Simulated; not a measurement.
## λ, α²F and ρ(T) of BaSi2 (P-3m1)

How good a conductor is BaSi2 (P-3m1) when only phonons scatter, and how much computing does the answer need?

Method: DFT PBEsol, scalar-relativistic, plane waves, PAW; PAW set soft_1.

## (1) Starting point

The structure is trigonal, space group P-3m1 (No. 164). Conventional cell: a = 4.047 Å, b = 4.047 Å, c = 5.330 Å, α = 90.00°, β = 90.00°, γ = 120.00°. Nearest to Ba lie 12 Si at 3.28 to 3.82 Å. Nearest to Si lie 3 Si at 2.45 Å and 6 Ba at 3.28 to 3.82 Å. Farther neighbours are not listed.

## (2) Relaxing cell and atoms

The structure is brought to rest under this functional.

The input, input.yaml:

```yaml
crystal:
  lattice:
    - [4.047, 0.0, 0.0]
    - [-2.0235, 3.5048048091, 0.0]
    - [0.0, 0.0, 5.33]
  atoms:
    - { symbol: Ba, position: [0.0, 0.0, 0.0] }
    - { symbol: Si, position: [0.3333333333, 0.6666666667, 0.432] }
    - { symbol: Si, position: [0.6666666667, 0.3333333333, 0.568] }
kpoints:
  mp_grid: { grid: [9, 9, 6] }
hamiltonian:
  xc: pbesol
  pseudopotentials: { kind: paw, paw: { folder: soft_1 }, xc_functional: pbe }
scf:
  occupations: { method: gaussian, width: 0.1 }
output:
  forces: true
  stress: true
  eigenvalues: true
relax:
  adjacent_minimum: "off"
  f_tol: 0.005
  max_steps: 80
  cell: { stress_tol: 0.05 }
```

Run with:

```
dft run input.yaml --threads 16 --pin off --max-ram 92160MiB --backend cuda --events-out ev --progress --plain --runs-dir out --max-vram 78GiB
```

Numbers of over 12 decimals in the logs are rounded to 6 here.

Output:

```text
Engine: dft, aarch64-unknown-linux-gnu
Pseudopotentials: kind: paw
Pseudopotential: Ba, paw, valence charge 10, recommended cutoff 420 eV (normal), soft_1/Ba.paw
Pseudopotential: Si, paw, valence charge 4, recommended cutoff 420 eV (normal), soft_1/Si.paw
Functional definition: PBEsol
  exchange = pbesol_x
  correlation = pbesol_c
[...]
Crystal: 3 atoms, lattice volume = 75.600 Å³
Basis set: ecut = 420 eV, 1457 PW (Γ), exchange–correlation on 60×60×72 points (8 copies of the dense FFT grid, shifted against one another)
Bands: 13, of which v1, the nominal top of the filled ones, is band 9 counted from 1 (8 counted from 0)
Symmetry: 12 space group operations
Space group: P-3m1 (ITA 164), of the structure as read, at distance tolerance 4.2e-5 Å
k-points: 62 of 486
Non-local potential: Ba, projectors of the file, l = 0: 3, l = 1: 2, l = 2: 2, l = 3: 2
Non-local potential: Si, projectors of the file, l = 0: 2, l = 1: 2, l = 2: 1
PAW form: soft (Blöchl's): semilocal exchange-correlation on the pseudo side does not see the compensation charge
PAW frozen core: Ba, regenerated for the run's functional, and the local potential with it (the file was generated under x = pbe(κ = 0.804, μ = 0.219515), c = pbe(β = 0.066725))
PAW frozen core: Si, regenerated for the run's functional, and the local potential with it (the file was generated under x = pbe(κ = 0.804, μ = 0.219515), c = pbe(β = 0.066725))
PAW one-centre angular grid: Ba, 194 points (default); XC on 64 Gauss nodes
PAW one-centre angular grid: Si, 110 points (default); XC on 64 Gauss nodes
Initial density: superposition of atomic densities (chi_scale 0.1, normalization cell, long waves kept (reshape's long-wave potential 0.00 eV rms))
Initial wavefunctions: pseudopotential atomic-orbital guess
[...]
Functional: x = pbesol(κ = 0.804, μ = 0.123457), c = pbesol(β = 0.046)
SCF iter   1: F=—  HF=-7107.545104 eV  |F-HF|=—  |Δ(HF+E_count)|=         —  Δρ=2.87e-2  dr2=1.71e0  ethr=3.10e-3  ⟨swp⟩=8.7  Hψ=6678  notcnv=0
preconditioner: auto → Kerker (q_TF=auto, 2.148 Å⁻¹)  [metal: Δε(μ)=0.098 eV  Ē_g=9.897 eV  σ=0.100 eV  W_gap=0.49  n_scr=20 (ndim 8)  ℏωp=17.1 eV  f_vac=0.000  D(μ)=0.45/eV (n_scr^D=0)]
SCF iter   2: F=—  HF=-7107.248074 eV  |F-HF|=—  |Δ(HF+E_count)|=   2.97e-1  Δρ=1.84e-2  dr2=7.27e-1  ethr=3.10e-3  ⟨swp⟩=2.4  Hψ=1537  notcnv=0
[...]
SCF iter   7: F=-7107.033187 eV  HF=-7107.033187 eV  |F-HF|=4.16e-9  |Δ(HF+E_count)|=   2.35e-7  Δρ=5.12e-6  dr2=3.77e-8  ethr=5.56e-10  ⟨swp⟩=6.6  Hψ=5578  notcnv=0
SCF 1 converged in 7 iterations: F = -7107.033187 eV  dr2 = 3.77e-8
  greatest PAW one-centre occupation: 0.956 electrons in one spin orbital (limit 2), on the Ba atom at site 0 (counted from 0), in its partial waves of l = 0
relax step   1: F+E_penalty+E_count = -7107.03318720 eV  Δ(F+E_penalty+E_count) = +0.000e0 eV  max|allowed force component| = 1.051e-1 eV/Å  Δτ_max = 0.0000 Å  P = -1.284 GPa  Ω = 75.600 Å³  (7 SCF iters, dr2 threshold 1.00e-7 eV, accepted)
[...]
Crystal: 3 atoms, lattice volume = 74.005 Å³
Basis set: ecut = 420 eV, 1421 PW (Γ), exchange–correlation on 60×60×72 points (8 copies of the dense FFT grid, shifted against one another)
[...]
iter 1 solved again at ethr=6.16e-6 eV; its pass at ethr=3.10e-3 eV (dr2=1.11e-3 eV) is discarded
SCF iter   1: F=—  HF=-7107.043093 eV  |F-HF|=—  |Δ(HF+E_count)|=         —  Δρ=6.98e-4  dr2=1.04e-3  ethr=6.16e-6  ⟨swp⟩=2.1  Hψ=6571  notcnv=0
preconditioner: auto → none  [metal: Δε(μ)=0.006 eV  Ē_g=9.881 eV  σ=0.100 eV  W_gap=0.03  n_scr=8 (ndim 8)  ℏωp=17.3 eV  f_vac=0.000  D(μ)=1.11/eV (n_scr^D=2)]
SCF iter   2: F=—  HF=-7107.042848 eV  |F-HF|=—  |Δ(HF+E_count)|=   2.45e-4  Δρ=3.67e-4  dr2=2.33e-4  ethr=5.78e-6  ⟨swp⟩=2.0  Hψ=1106  notcnv=0
[...]
SCF iter   4: F=-7107.042796 eV  HF=-7107.042796 eV  |F-HF|=1.70e-8  |Δ(HF+E_count)|=   2.48e-6  Δρ=2.29e-5  dr2=2.54e-7  ethr=1.67e-9  ⟨swp⟩=4.6  Hψ=6099  notcnv=0
SCF 2 converged in 4 iterations: F = -7107.042796 eV  dr2 = 2.54e-7
relax step   2: F+E_penalty+E_count = -7107.04279578 eV  Δ(F+E_penalty+E_count) = -9.609e-3 eV  max|allowed force component| = 1.265e-1 eV/Å  Δτ_max = 0.0038 Å  P = -0.236 GPa  Ω = 74.005 Å³  energy of the carried Pulay correction = +1.361e-4 eV  (4 SCF iters, dr2 threshold 3.00e-7 eV, accepted)
[...]
Crystal: 3 atoms, lattice volume = 73.513 Å³
[...]
iter 1 solved again at ethr=6.07e-6 eV; its pass at ethr=3.10e-3 eV (dr2=1.09e-3 eV) is discarded
[...]
SCF iter   5: F=-7107.047094 eV  HF=-7107.047094 eV  |F-HF|=7.00e-9  |Δ(HF+E_count)|=   1.08e-6  Δρ=8.11e-6  dr2=2.47e-8  ethr=1.67e-9  ⟨swp⟩=4.6  Hψ=5956  notcnv=0
SCF 3 converged in 5 iterations: F = -7107.047094 eV  dr2 = 2.47e-8
  greatest PAW one-centre occupation: 0.955 electrons in one spin orbital (limit 2), on the Ba atom at site 0 (counted from 0), in its partial waves of l = 0
relax step   3: F+E_penalty+E_count = -7107.04709437 eV  Δ(F+E_penalty+E_count) = -4.299e-3 eV  max|allowed force component| = 1.624e-2 eV/Å  Δτ_max = 0.0309 Å  P = -0.098 GPa  Ω = 73.513 Å³  energy of the carried Pulay correction = +1.787e-4 eV  (5 SCF iters, dr2 threshold 3.00e-7 eV, accepted)
[...]
relax step   4: F+E_penalty+E_count = -7107.04730888 eV  Δ(F+E_penalty+E_count) = -2.145e-4 eV  max|allowed force component| = 9.021e-4 eV/Å  Δτ_max = 0.0029 Å  P = +0.015 GPa  Ω = 73.396 Å³  energy of the carried Pulay correction = +1.888e-4 eV  (4 SCF iters, dr2 threshold 8.78e-8 eV, accepted)
[...]
iter 1 solved again at ethr=2.80e-8 eV; its pass at ethr=3.10e-3 eV (dr2=5.03e-6 eV) is discarded
SCF iter   1: F=—  HF=-7107.047127 eV  |F-HF|=—  |Δ(HF+E_count)|=         —  Δρ=1.47e-5  dr2=4.68e-8  ethr=2.80e-8  ⟨swp⟩=3.7  Hψ=8969  notcnv=0
[...]
SCF iter   2: F=—  HF=-7107.047121 eV  |F-HF|=—  |Δ(HF+E_count)|=   5.35e-6  Δρ=7.35e-6  dr2=1.09e-8  ethr=2.60e-10  ⟨swp⟩=2.0  Hψ=1120  notcnv=0
SCF iter   3: F=—  HF=-7107.047121 eV  |F-HF|=—  |Δ(HF+E_count)|=   1.92e-8  Δρ=1.12e-6  dr2=3.82e-9  ethr=6.03e-11  ⟨swp⟩=2.0  Hψ=1257  notcnv=0
SCF iter   4: F=—  HF=-7107.047121 eV  |F-HF|=—  |Δ(HF+E_count)|=   1.01e-9  Δρ=2.91e-7  dr2=3.60e-11  ethr=2.12e-11  ⟨swp⟩=2.0  Hψ=1050  notcnv=0
SCF iter   5: F=-7107.047121 eV  HF=-7107.047121 eV  |F-HF|=4.55e-12  |Δ(HF+E_count)|=  2.27e-11  Δρ=9.71e-8  dr2=2.50e-12  ethr=1.00e-12  ⟨swp⟩=6.5  Hψ=4970  notcnv=0
SCF 5 converged in 5 iterations: F = -7107.047121 eV  dr2 = 2.50e-12
relax step   5: F+E_penalty+E_count = -7107.04712128 eV  Δ(F+E_penalty+E_count) = +1.876e-4 eV  max|allowed force component| = 9.963e-4 eV/Å  Δτ_max = 0.0000 Å  P = +0.015 GPa  Ω = 73.396 Å³  stress off target by 2.30e-2 GPa  SCF on the basis re-selected at this cell (its energy is not comparable with the rows above)  (5 SCF iters)
basis re-selected at this cell: Δ(F+E_penalty+E_count) = +1.876e-4 eV, ΔP = +0.000 GPa vs the last step (what re-selecting the basis moved, of the pressure what is left beyond the Pulay correction that the steps carried, after the strain that the cell walked since its last selection, with what the two solves' SCF thresholds leave and, on support functions, any second-order correction that the steps lacked; it is no measure of the basis error at this ecutwfc). The dense FFT grid was sized anew with the basis: this SCF ran on 27×27×36 points, the steps before it on 30×30×36, so part of this shift can come from that change (see relax.cell in the input reference). [rest of the remark cut]
SCF converged after 5 iterations
Free energy (F): -7107.047121 eV
Harris-Foulkes:  -7107.047121 eV  (|F-HF|=4.55e-12)
Internal energy: -7107.040304 eV  (E = F + TS)
E sigma→0 (E₀):  -7107.043712 eV
Entropy (-TS):   -0.006818 eV (-2.273 meV/atom)
Fermi energy:    9.087629 eV
--- Per-component energies (eV) ---
  E_band       = -14.284652
  E_kinetic    = 241.395136
  E_local      = -298.916163  (includes V_loc(G=0)·N_el)
  E_nonlocal   = 140.157340
  E_hartree    = 86.969849
  E_xc         = -309.034743
  E_vxc        = -224.772107  (∫ρ·V_xc dr)
  E_paw        = -6105.741551  (= ΣΔE_a)
  E_vpaw       = -46.088624  (= ΣTr[D̂ρ^β])
  E_aug_tail   = 0.000073  (compensation charges beyond the density's cutoff)
  E_ewald      = -862.084804
  E_core_change = 0.214559  (= ΣΔE_core)
  E_smearing   = -0.006818  (= −TS)
  E_closure    = 0.000000  (closes the sum)
  Σ components = -7107.047121   (vs F -7107.047121, Δ=0.00e0)
--- Forces (eV/Å), atoms counted from 1 ---
  atom   1  Ba     0.00000000     0.00000000     0.00000000
  atom   2  Si    -0.00000000     0.00000000     0.00099630
  atom   3  Si     0.00000000    -0.00000000    -0.00099630
  max |Σ_I F_I| component: 2.08e-17 eV/Å
--- Stress (GPa, compression-positive) ---
        0.022979       0.000000       0.000000
        0.000000       0.022979      -0.000000
        0.000000      -0.000000      -0.000643
  P = ⅓ Tr σ = 0.0151 GPa (0.151 kbar)
--- Band table (eV; the first three rows and the last of 62) ---
  k-point 0: bands = [... 5 lower, 6.3033, 7.1721, 7.1721, 7.9783, 9.3129, 11.0107, 11.0107, 12.5985]
  k-point 1: bands = [... 5 lower, 5.6895, 7.2215, 7.2215, 8.5467, 9.3862, 10.6077, 10.6077, 12.1982]
  k-point 2: bands = [... 5 lower, 4.8040, 7.3304, 7.3304, 9.2884, 9.7576, 10.0806, 10.0806, 11.5967]
  k-point 61: bands = [... 5 lower, 0.8284, 4.9903, 7.7381, 7.7381, 11.0538, 12.4107, 12.4107, 13.2417]
--- Relaxed structure (4 steps of the walk, 4 accepted, 1 SCFs on fresh bases) ---
  F+E_penalty+E_count = -7107.04712128 eV   max|allowed force component| = 9.963e-4 eV/Å   (the final SCF, on the basis selected at the relaxed cell)
  cell:  # Å, volume = 73.3962 Å³
    - [4.032009, 0, -1.3295905376595492e-17]
    - [-2.016005, 3.491823, 6.647952688297745e-18]
    - [-1.7511039203709394e-17, 0, 5.213149]
  atoms:
    - { symbol: Ba, position: [0, 0, 0.0] }
    - { symbol: Si, position: [0.333333, 0.666667, 0.439065] }
    - { symbol: Si, position: [0.666667, 0.333333, 0.560935] }
```

It took 7.8 s on 1 × NVIDIA GB200 with 16 threads of Arm Neoverse V2, shared host; peak memory 1.1 GiB; 16 s of CPU time.

Step by step:

```
step  energy less that of the first step (eV)  largest force component (eV/Å)  pressure (GPa)  volume (Å³)
   1                                   0.0000                          0.1051           -1.28        75.60
   2                                  -0.0096                          0.1265           -0.24        74.01
   3                                  -0.0139                          0.0162           -0.10        73.51
   4                                  -0.0141                          0.0009            0.02        73.40
  5*                                  -0.0139                          0.0010            0.02        73.40
```

Relaxation steps marked * repeat the geometry before them on a plane-wave basis chosen anew for their cell, so energy and pressure can jump there.

The run keeps the 12 symmetry operations that it works with, so distortions that break them were not tested.

```
conventional cell, symmetrised  before  after  change
                         a (Å)   4.047  4.032  -0.4 %
                         b (Å)   4.047  4.032  -0.4 %
                         c (Å)   5.330  5.213  -2.2 %
              volume (Å³/atom)   25.20  24.47  -2.9 %
```

The atoms that moved most (Å, as changes of fractional coordinates times the final cell):

```
atom     dx     dy      dz  length
 Si3  0.000  0.000  -0.037   0.037
 Si2  0.000  0.000   0.037   0.037
```

The relaxed structure:

```cif
data_structure
_symmetry_space_group_name_H-M 'P 1'
_symmetry_Int_Tables_number 1
_cell_length_a 4.0320
_cell_length_b 4.0320
_cell_length_c 5.2131
_cell_angle_alpha 90.000
_cell_angle_beta 90.000
_cell_angle_gamma 120.000
_cell_volume 73.40
loop_
_atom_site_label
_atom_site_type_symbol
_atom_site_fract_x
_atom_site_fract_y
_atom_site_fract_z
_atom_site_occupancy
Ba1 Ba 0.00000 0.00000 0.00000 1
Si2 Si 0.33333 0.66667 0.43907 1
Si3 Si 0.66667 0.33333 0.56093 1
```

This step gave:

```
pressure          : 0.01510 GPa
volume per atom   : 24.47 Å³/atom
metallic on mesh  : yes
gap on the k-mesh : 0 eV
```

The largest force is now 1.0e-3 eV/Å and the largest stress component 0.023 GPa.

## (3) Tight relaxation

Phonons are second derivatives about the minimum, so the remaining forces must be small: the thresholds are tightened.

input.yaml, the sections that differ from step 2:

```yaml
crystal:
  lattice:
    - [4.0320093928, 0.0, 0.0]
    - [-2.0160046964, 3.4918225625, 0.0]
    - [0.0, 0.0, 5.2131487839]
  atoms:
    - { symbol: Ba, position: [0.0, 0.0, 0.0] }
    - { symbol: Si, position: [0.3333333333, 0.6666666667, 0.4390651182] }
    - { symbol: Si, position: [0.6666666667, 0.3333333333, 0.5609348818] }
scf:
  occupations: { method: methfessel_paxton, width: 0.2 }
relax:
  adjacent_minimum: "off"
  f_tol: 0.001
  max_steps: 60
  cell: { stress_tol: 0.01 }
# kpoints, hamiltonian, output: as in step 2
```

Output:

```text
[the first part of the log is left out]
  E_paw        = -6105.742314  (= ΣΔE_a)
  E_vpaw       = -46.089514  (= ΣTr[D̂ρ^β])
  E_aug_tail   = 0.000073  (compensation charges beyond the density's cutoff)
  E_ewald      = -862.030743
  E_core_change = 0.214559  (= ΣΔE_core)
  E_smearing   = -0.002502  (= −TS)
  E_closure    = 0.000000  (closes the sum)
  Σ components = -7107.044784   (vs F -7107.044784, Δ=0.00e0)
--- Forces (eV/Å), atoms counted from 1 ---
  atom   1  Ba    -0.00000000     0.00000000     0.00000000
[...]
0.000000      -0.000000       0.000548
  P = ⅓ Tr σ = -0.0019 GPa (-0.019 kbar)
--- Band table (eV; the first three rows and the last of 62) ---
[...]
--- Relaxed structure (2 steps of the walk, 2 accepted, 1 SCFs on fresh bases) ---
[...]
cell:  # Å, volume = 73.4096 Å³
    - [4.031922, 0.0, 1.0502203677502378e-19]
    - [-2.015961, 3.491747, 0]
    - [1.3578725889655214e-19, 0, 5.214321]
  atoms:
    - { symbol: Ba, position: [0, 0, 0] }
    - { symbol: Si, position: [0.333333, 0.666667, 0.439077] }
    - { symbol: Si, position: [0.666667, 0.333333, 0.560923] }
```

The job ended after 2.1 s (1 × NVIDIA GB200 with 16 threads; peak memory 1.1 GiB).

Little changed from the start: no atom moved by 0.005 Å and no cell edge by 0.1 %.

This step gave:

```yaml
pressure: -0.001940 GPa
```

The largest force is now 4.5e-4 eV/Å and the largest stress component 0.0032 GPa, small enough for phonons.

[end of part 1 of 3]

[Logs are printed without paths, hosts, clocks, repeated set-up lines and the standing remarks that a program may print on its own settings, such as how far it seeks lower states.]

[Hosts, paths, dates, database ids (printed as entryN), source tags and the programs' standing remarks are cut or masked in the printed files.]
